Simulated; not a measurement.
# Magnetic state of EuNbO3 from several starts

A self-consistent run ends on one state, which hangs on the start. Several orders of EuNbO3 are therefore started and their energies compared.

Method: PBEsol with U = 6 eV on Eu f; plane-wave spin-polarised DFT, collinear, default PAW files, self-consistent single point.

The database entry behind the starting cell lists a temperature of 500 K, so it need not match the best structure at ambient conditions.

### 1. Starting point

The structure is cubic, space group Pm-3m (No. 221). Conventional cell: a = 4.028 Å, b = 4.028 Å, c = 4.028 Å, α = 90.00°, β = 90.00°, γ = 90.00°. Nearest to Eu lie 12 O at 2.85 Å. Nearest to Nb lie 6 O at 2.01 Å. Nearest to O lie 2 Nb at 2.01 Å and 4 Eu at 2.85 Å. Farther neighbours and most contacts between anions are not listed.

### 2. Start 1: ferro +

The first start has every moment pointing the same way.

File input.yaml:

```yaml
crystal:
  lattice:
    - [4.02753, 0.0, 0.0]
    - [0.0, 4.02753, 0.0]
    - [0.0, 0.0, 4.02753]
  atoms:
    - { symbol: Eu, position: [0.5, 0.5, 0.5], spin: 7.0 }
    - { symbol: Nb, position: [0.0, 0.0, 0.0] }
    - { symbol: O, position: [0.5, 0.0, 0.0] }
    - { symbol: O, position: [0.0, 0.5, 0.0] }
    - { symbol: O, position: [0.0, 0.0, 0.5] }
magnetization:
  spin_polarized: true
kpoints:
  mp_grid: { grid: [6, 6, 6] }
hamiltonian:
  xc: pbesol
  hubbard:
    sites: [{ species: Eu, l: f, u_eff: 6.0 }]
    projectors: ortho-atomic
scf:
  occupations: { method: fermi_dirac, width: 0.02 }
  lower_state_search: "off"
checkpoint:
  write: ground.run
  compress: false
  write_wavefunctions: false
  write_every: 100000
output:
  write_density: true
  write_potential: true
  elf: true
  volumetric_format: npy
```

Command:

```sh
$ dft run input.yaml --threads 4 --pin off --max-ram 8192MiB --backend cpu --events-out ev --progress --plain --runs-dir out
```

Numbers of over 12 decimals in the logs are rounded to 6 here.

The program printed:

```text
Engine: dft, aarch64-unknown-linux-gnu
Pseudopotentials: kind: paw
Pseudopotential: Eu, paw, valence charge 17, recommended cutoff 420 eV (normal), Eu.paw
Pseudopotential: Nb, paw, valence charge 13, recommended cutoff 420 eV (normal), Nb.paw
Pseudopotential: O, paw, valence charge 6, recommended cutoff 420 eV (normal), O.paw
Functional definition: PBEsol
  exchange = pbesol_x
  correlation = pbesol_c
Crystal: 5 atoms, lattice volume = 65.331 Å³
Basis set: ecut = 420 eV, 1309 PW (Γ)
Bands: 33, of which v1, the nominal top of the filled ones, is band 24 counted from 1 (23 counted from 0)
Symmetry: 48 space group operations
Space group: Pm-3m (ITA 221), of the structure as read, at distance tolerance 4.0e-5 Å
Magnetic group: BNS 221.92 (UNI 1594), of the structure as read, at distance tolerance 4.0e-5 Å
k-points: 20 of 216
Non-local potential: Eu, projectors of the file, l = 0: 3, l = 1: 2, l = 2: 2, l = 3: 3
Non-local potential: Nb, projectors of the file, l = 0: 3, l = 1: 2, l = 2: 2, l = 3: 1
Non-local potential: O, projectors of the file, l = 0: 2, l = 1: 2, l = 2: 1
PAW form: soft (Blöchl's): semilocal exchange-correlation on the pseudo side does not see the compensation charge
PAW frozen core: Eu, regenerated for the run's functional, and the local potential with it (the file was generated under x = pbe(κ = 0.804, μ = 0.219515), c = pbe(β = 0.066725))
PAW frozen core: Nb, regenerated for the run's functional, and the local potential with it (the file was generated under x = pbe(κ = 0.804, μ = 0.219515), c = pbe(β = 0.066725))
PAW frozen core: O, regenerated for the run's functional, and the local potential with it (the file was generated under x = pbe(κ = 0.804, μ = 0.219515), c = pbe(β = 0.066725))
PAW one-centre angular grid: Eu, 590 points (default); XC on 64 Gauss nodes
PAW one-centre angular grid: Nb, 590 points (default); XC on 64 Gauss nodes
PAW one-centre angular grid: O, 110 points (default); XC on 64 Gauss nodes
Initial density: superposition of atomic densities (chi_scale 0.1, normalization cell, long waves kept (reshape's long-wave potential 0.01 eV rms))
Starting moments: Σ|m| = 7 μB on 1 of 5 sites
Initial wavefunctions: pseudopotential atomic-orbital guess
Functional: x = pbesol(κ = 0.804, μ = 0.123457), c = pbesol(β = 0.046)
SCF iter   1: F=—  HF=-14847.183286 eV  |F-HF|=—  |Δ(HF+E_count)|=         —  Δρ=2.50e-1 (↑2.50e-1 ↓1.98e-1)  dr2=3.93e0  dr2_m=2.93e1  M=7.157 μB ∫|m|=7.320 μB  β_m=1.00  ethr=3.10e-3  ⟨swp⟩=6.0  Hψ=5016  notcnv=0
preconditioner: auto → Resta (q_TF=auto, 2.592 Å⁻¹)  ε∞=5.4  [insulator: Δε(μ)=0.103 eV  Ē_g=13.525 eV  σ=0.020 eV  W_gap=0.85  n_scr=18 (ndim 8)  ℏωp=28.3 eV  f_vac=0.000  D(μ)=0.48/eV (n_scr^D=0)  ε∞_Penn≈5.4]
spin=Collinear: Resta preconditioning applied to the charge; magnetization (m = ρ↑ − ρ↓) channel mixes plain (no charge-response kernel on spin).
SCF iter   2: F=—  HF=-14840.265681 eV  |F-HF|=—  |Δ(HF+E_count)|=    6.92e0  Δρ=4.39e-2 (↑4.39e-2 ↓2.56e-2)  dr2=1.17e0  dr2_m=4.49e-1  M=7.095 μB ∫|m|=7.214 μB  β_m=1.00  ethr=3.10e-3  ⟨swp⟩=2.7  Hψ=3364  notcnv=0  defer=110
preconditioner: auto → Kerker (q_TF=auto, 2.592 Å⁻¹)  [metal: Δε(μ)=0.019 eV  Ē_g=13.309 eV  σ=0.020 eV  W_gap=0.23  n_scr=18 (ndim 8)  ℏωp=28.3 eV  f_vac=0.000  D(μ)=2.34/eV (n_scr^D=18)]
spin=Collinear: Kerker preconditioning applied to the charge; magnetization (m = ρ↑ − ρ↓) channel mixes plain (no charge-response kernel on spin).
SCF iter   3: F=—  HF=-14842.637934 eV  |F-HF|=—  |Δ(HF+E_count)|=    2.37e0  Δρ=1.50e-2 (↑1.50e-2 ↓1.27e-2)  dr2=3.57e-1  dr2_m=1.17e-2  M=7.061 μB ∫|m|=7.162 μB  β_m=1.00  ethr=2.43e-3  ⟨swp⟩=3.0  Hψ=2192  notcnv=0  defer=110
SCF iter   4: F=—  HF=-14846.328252 eV  |F-HF|=—  |Δ(HF+E_count)|=    3.69e0  Δρ=5.82e-3 (↑4.89e-3 ↓5.82e-3)  dr2=2.40e-2  dr2_m=9.84e-3  M=7.065 μB ∫|m|=7.158 μB  β_m=0.30  ethr=7.44e-4  ⟨swp⟩=3.0  Hψ=2722  notcnv=0  defer=98
SCF iter   5: F=—  HF=-14847.582678 eV  |F-HF|=—  |Δ(HF+E_count)|=    1.25e0  Δρ=5.76e-3 (↑2.98e-3 ↓5.76e-3)  dr2=1.46e-2  dr2_m=7.66e-3  M=7.071 μB ∫|m|=7.161 μB  β_m=0.30  ethr=4.99e-5  ⟨swp⟩=3.4  Hψ=2819  notcnv=0  defer=91
Mixer restart at iter 5: flushing history
spin-set hold released at iteration 5 (site moments contracting): the magnetisation degrees of freedom join the quasi-Newton model from the next iteration; the mixer history was flushed
SCF iter   6: F=—  HF=-14848.152470 eV  |F-HF|=—  |Δ(HF+E_count)|=   5.70e-1  Δρ=5.58e-3 (↑2.72e-3 ↓5.58e-3)  dr2=1.09e-2  dr2_m=8.11e-3  M=7.071 μB ∫|m|=7.159 μB  β_m=0.64  ethr=3.05e-5  ⟨swp⟩=2.5  Hψ=2525  notcnv=0  defer=91
SCF iter   7: F=—  HF=-14848.848216 eV  |F-HF|=—  |Δ(HF+E_count)|=   6.96e-1  Δρ=2.73e-3 (↑2.73e-3 ↓1.65e-3)  dr2=1.71e-3  dr2_m=2.72e-3  M=7.073 μB ∫|m|=7.155 μB  β_m=0.76  ethr=2.27e-5  ⟨swp⟩=3.1  Hψ=3186  notcnv=0  defer=91
SCF iter   8: F=—  HF=-14848.849370 eV  |F-HF|=—  |Δ(HF+E_count)|=   1.15e-3  Δρ=6.45e-4 (↑4.31e-4 ↓6.45e-4)  dr2=6.49e-4  dr2_m=3.63e-5  M=7.078 μB ∫|m|=7.161 μB  β_m=0.71  ethr=3.56e-6  ⟨swp⟩=2.7  Hψ=2427  notcnv=0  defer=91
SCF iter   9: F=—  HF=-14848.849242 eV  |F-HF|=—  |Δ(HF+E_count)|=   1.27e-4  Δρ=2.99e-4 (↑2.99e-4 ↓2.38e-4)  dr2=1.94e-4  dr2_m=2.24e-5  M=7.079 μB ∫|m|=7.162 μB  β_m=0.80  ethr=1.35e-6  ⟨swp⟩=2.1  Hψ=2249  notcnv=0  defer=91
SCF iter  10: F=—  HF=-14848.849269 eV  |F-HF|=—  |Δ(HF+E_count)|=   2.69e-5  Δρ=1.05e-4 (↑1.05e-4 ↓9.63e-5)  dr2=4.71e-5  dr2_m=1.10e-6  M=7.081 μB ∫|m|=7.165 μB  β_m=0.90  ethr=4.04e-7  ⟨swp⟩=1.7  Hψ=1490  notcnv=0  defer=91
SCF iter  11: F=—  HF=-14848.849275 eV  |F-HF|=—  |Δ(HF+E_count)|=   5.31e-6  Δρ=3.73e-5 (↑2.81e-5 ↓3.73e-5)  dr2=1.93e-6  dr2_m=2.50e-7  M=7.084 μB ∫|m|=7.169 μB  β_m=0.91  ethr=9.81e-8  ⟨swp⟩=2.2  Hψ=1854  notcnv=0  defer=91
SCF iter  12: F=—  HF=-14848.849275 eV  |F-HF|=—  |Δ(HF+E_count)|=   4.42e-7  Δρ=2.57e-5 (↑2.57e-5 ↓1.72e-5)  dr2=5.63e-7  dr2_m=1.16e-7  M=7.085 μB ∫|m|=7.170 μB  β_m=0.82  ethr=4.02e-9  ⟨swp⟩=2.3  Hψ=2049  notcnv=0  defer=91
SCF iter  13: F=-14848.849275 eV  HF=-14848.849275 eV  |F-HF|=6.03e-8  |Δ(HF+E_count)|=   3.50e-8  Δρ=1.05e-5 (↑1.04e-5 ↓1.05e-5)  dr2=2.36e-9  dr2_m=6.50e-8  M=7.085 μB ∫|m|=7.170 μB  ethr=2.08e-10  ⟨swp⟩=8.9  Hψ=5478  notcnv=0
SCF 1 converged in 13 iterations: F = -14848.849275 eV  dr2 = 2.36e-9
  greatest PAW one-centre occupation: 1.000 electrons in one spin orbital (limit 2), on the Eu atom at site 0 (counted from 0), in its partial waves of l = 0
SCF converged after 13 iterations
Magnetization: 7.0851 μB (27.5425 up, 20.4575 down)
Absolute magnetization: 7.1700 μB (∫|ρ↑−ρ↓|, with the PAW one-centre terms)
Spin contamination: 0.0118 ħ² per cell (⟨S²⟩ above its minimum at these occupations)
Per-site moments (μB) at R_I (Å): [(6.873835, 1.174756), (0.034204, 0.830678), (-0.013904, 0.830678), (-0.013904, 0.830678), (-0.013904, 0.830678)]
Free energy (F): -14848.849275 eV
Harris-Foulkes:  -14848.849275 eV  (|F-HF|=6.03e-8)
Internal energy: -14848.846670 eV  (E = F + TS)
E sigma→0 (E₀):  -14848.847973 eV
Entropy (-TS):   -0.002605 eV (-0.521 meV/atom)
Fermi energy:    14.772612 eV
--- Per-component energies (eV) ---
  E_band       = -32.670209
  E_kinetic    = 1269.336531
  E_local      = -3284.112584  (includes V_loc(G=0)·N_el)
  E_nonlocal   = 751.060656
  E_hartree    = 1196.729739
  E_xc         = -568.824280
  E_vxc        = -695.295004  (∫ρ·V_xc dr)
  E_hubbard    = 0.136270  (on-site DFT+U / exact-exchange correction)
  E_vhub       = -20.686835  (the Hubbard potential's part of the band-sum identity)
  E_paw        = -9767.115593  (= ΣΔE_a)
  E_vpaw       = -446.441115  (= ΣTr[D̂ρ^β])
  E_aug_tail   = 0.007236  (compensation charges beyond the density's cutoff)
  E_ewald      = -4446.946050
  E_core_change = 0.881404  (= ΣΔE_core)
  E_smearing   = -0.002605  (= −TS)
  E_closure    = 0.000000  (closes the sum)
  Σ components = -14848.849275   (vs F -14848.849275, Δ=0.00e0)
--- Band table (eV; the first three rows and the last of 40) ---
  k-point 0 ↑: bands = [... 20 lower, 12.3712, 12.4807, 12.4807, 12.4807, 12.6587, 12.6587, 12.6587, 13.5162, ... 5 higher]
  k-point 1 ↑: bands = [... 20 lower, 12.3139, 12.4137, 12.4602, 12.4602, 12.5444, 12.5578, 12.5578, 13.6661, ... 5 higher]
  k-point 2 ↑: bands = [... 20 lower, 12.2234, 12.3085, 12.3905, 12.3937, 12.3937, 12.5067, 12.5067, 13.9643, ... 5 higher]
  k-point 19 ↓: bands = [... 20 lower, 17.6050, 17.6050, 17.6050, 17.9578, 17.9578, 17.9578, 20.5638, 21.1310, ... 5 higher]
Occupation matrices written to <dir>
```

Run time: 2.7 s. Hardware: 4 threads of Arm Neoverse V1, shared host; peak memory 0.41 GiB.

Site moment by atom:

| atom | site moment (μB) |
| --- | --- |
| Eu1 | 6.87 |
| Nb2 | 0.03 |
| O3 | -0.01 |
| O4 | -0.01 |
| O5 | -0.01 |

The run ends ferromagnetic, with moments up to 6.87 μB.

Spin density in the ac plane at fractional y = 0.000, with atoms of Nb and O within 0.2 Å of it.

Ten even steps from '0' (-2.24 × 1e-2 e/Å³) to '9' (1.27 × 1e-2 e/Å³), each cell a mean:
```
99876520466799
89976532466799
67776665666777
66666666666666
66666777776666
54566777776644
00466777776520
32566777776632
65666777776655
66666666666666
67776666666777
78876654566798
99876520466799
99766630566689
```
Columns run along a (4.0 Å), rows up along c (4.0 Å). Atoms in or near the plane, at fractional coordinates: Nb at (0.00, 0.00), O at (0.50, 0.00), O at (0.00, 0.50).

Valence density in the ac plane at fractional y = 0.000, with atoms of Nb and O within 0.2 Å of it. It is the smooth field of the valence electrons, not physical close to the nuclei.

Ten even steps from '_' (0.0 e/Å³) to '@' (7.2 e/Å³), each cell a mean:
```
****--....::**%%++::__..==**
++==::____..----::..____::==
....______________________..
..__________________________
::::____________________..::
**==..__________________::++
@@##::__________________--%%
%%**..__________________--**
--::____________________..::
....______________________..
....______________________..
==--..______..::..______::--
****--....::**##==::__..==**
****==....--%%@@**::....++**
```
Columns run along a (4.0 Å), rows up along c (4.0 Å). Atoms in or near the plane, at fractional coordinates: Nb at (0.00, 0.00), O at (0.50, 0.00), O at (0.00, 0.50).

ELF in the ac plane at fractional y = 0.000, with atoms of Nb and O within 0.2 Å of it. It is the smooth field of the valence electrons, not physical close to the nuclei.

Ten even steps from '_' (0.02) to '@' (0.81), each cell a mean:
```
++%%%%--++@@%%**@@@@--==@@##
%%@@**::==@@@@@@@@%%::--%%@@
++==::..::**%%@@%%++....--==
----::....::==++==::....::--
@@@@##==..____..____::++%%@@
%%@@@@##::__________==%%@@@@
--##@@%%--________..++@@@@**
**%%@@##::__________==%%@@%%
@@@@%%++..__________::**@@@@
**++==::__..::--::....::==++
----....::++##%%##==....::--
%%%%==..==%%@@@@@@##::::**%%
**%%%%--++@@%%##@@@@--==@@%%
::**%%--**@@**--%%@@--++%%++
```
Columns run along a (4.0 Å), rows up along c (4.0 Å). Atoms in or near the plane, at fractional coordinates: Nb at (0.00, 0.00), O at (0.50, 0.00), O at (0.00, 0.50).

### 3. Run 2 (antiferro q=(1/2,1/2,1/2) +−)

Wavevectors q are in fractions of the reciprocal vectors of the first cell as typed.

Opposed moments come next; the k mesh has the same density, so that energies compare.

The cell is doubled to 10 atoms to hold this order.

input.yaml, the sections that differ from step 2:

```yaml
crystal:
  lattice:
    - [8.05506, 0.0, 0.0]
    - [4.02753, 4.02753, 0.0]
    - [4.02753, 0.0, 4.02753]
  atoms:
    - { symbol: Eu, position: [0.75, 0.5, 0.5], spin: 7.0 }
    - { symbol: Eu, position: [0.25, 0.5, 0.5], spin: -7.0 }
    - { symbol: Nb, position: [0.0, 0.0, 0.0] }
    - { symbol: Nb, position: [0.5, 0.0, 0.0] }
    - { symbol: O, position: [0.25, 0.0, 0.0] }
    - { symbol: O, position: [0.75, 0.0, 0.0] }
    - { symbol: O, position: [0.75, 0.5, 0.0] }
    - { symbol: O, position: [0.25, 0.5, 0.0] }
    - { symbol: O, position: [0.75, 0.0, 0.5] }
    - { symbol: O, position: [0.25, 0.0, 0.5] }
kpoints:
  mp_grid: { grid: [3, 6, 6] }
# magnetization, hamiltonian, scf, checkpoint: as in step 2
# output: removed
```

The program printed:

```text
[...]
Crystal: 10 atoms, lattice volume = 130.661 Å³
Basis set: ecut = 420 eV, 2637 PW (Γ)
Bands: 66, of which v1, the nominal top of the filled ones, is band 48 counted from 1 (47 counted from 0)
Symmetry: 48 space group operations
[...]
k-points: 10 of 108
[...]
Starting moments: Σ|m| = 14 μB on 2 of 10 sites
Starting magnetic order: antiferromagnet; a translation exchanges its spin sublattices: spin-degenerate at every k-point
[...]
SCF iter   1: F=—  HF=-29694.507184 eV  |F-HF|=—  |Δ(HF+E_count)|=         —  Δρ=2.25e-1 (↑2.25e-1 ↓2.25e-1)  dr2=7.87e0  dr2_m=5.87e1  M=0.000 μB ∫|m|=14.226 μB  β_m=1.00  ethr=3.10e-3  ⟨swp⟩=5.6  Hψ=2212  notcnv=0  defer=54
[...]
SCF iter  13: F=-29697.692669 eV  HF=-29697.692669 eV  |F-HF|=5.94e-9  |Δ(HF+E_count)|=   6.01e-8  Δρ=2.21e-6 (↑2.21e-6 ↓2.21e-6)  dr2=5.96e-9  dr2_m=2.61e-9  M=0.000 μB ∫|m|=14.105 μB  ethr=1.04e-10  ⟨swp⟩=1.8  Hψ=1742  notcnv=0
SCF 1 converged in 13 iterations: F = -29697.692669 eV  dr2 = 5.96e-9
[...]
SCF converged after 13 iterations
Magnetization: 0.0000 μB (48.0000 up, 48.0000 down)
Absolute magnetization: 14.1091 μB (∫|ρ↑−ρ↓|, with the PAW one-centre terms)
[...]
Per-site moments (μB) at R_I (Å): [(6.868700, 1.174756), (-6.868700, 1.174756), (-2.5805608876585335e-16, 0.830678), (2.475631852320806e-16, 0.830678), (-2.880052351855541e-17, 0.830678), (-1.5166636707572992e-16, 0.830678), (-1.097204344326793e-16, 0.830678), (1.206088502365506e-16, 0.830678), (1.2720206774061618e-16, 0.830678), (-1.667818659578905e-16, 0.830678)]
Free energy (F): -29697.692669 eV
[...]
Internal energy: -29697.687063 eV  (E = F + TS)
E sigma→0 (E₀):  -29697.689866 eV
Entropy (-TS):   -0.005606 eV (-0.561 meV/atom)
Fermi energy:    14.779537 eV
[...]
Occupation matrices written to <dir>
```

It took 2.5 s on 4 threads; peak memory 0.65 GiB.

Site moment by atom:

| atom | site moment (μB) |
| --- | --- |
| Eu1 | 6.87 |
| Eu2 | -6.87 |
| Nb3 | 0.00 |
| Nb4 | 0.00 |
| O5 | 0.00 |
| O6 | 0.00 |
| O7 | 0.00 |
| O8 | 0.00 |
| O9 | 0.00 |
| O10 | 0.00 |

The run ends antiferromagnetic, with moments up to 6.87 μB, 0.588 meV an atom above the first run in free energy.

[end of part 1 of 2]

[Logs and program files are shortened in this print: banners, set-up blocks, solver, clock and traceback lines can be left out without a mark of their own.]

[Logs are printed without paths, hosts, clocks, repeated set-up lines and the standing remarks that a program may print on its own settings, such as how far it seeks lower states.]

[Hosts, paths, dates, database ids (printed as entryN), source tags and the programs' standing remarks are cut or masked in the printed files.]

[Where a cell is said to come from a database of computed structures, the database is the Materials Project.]
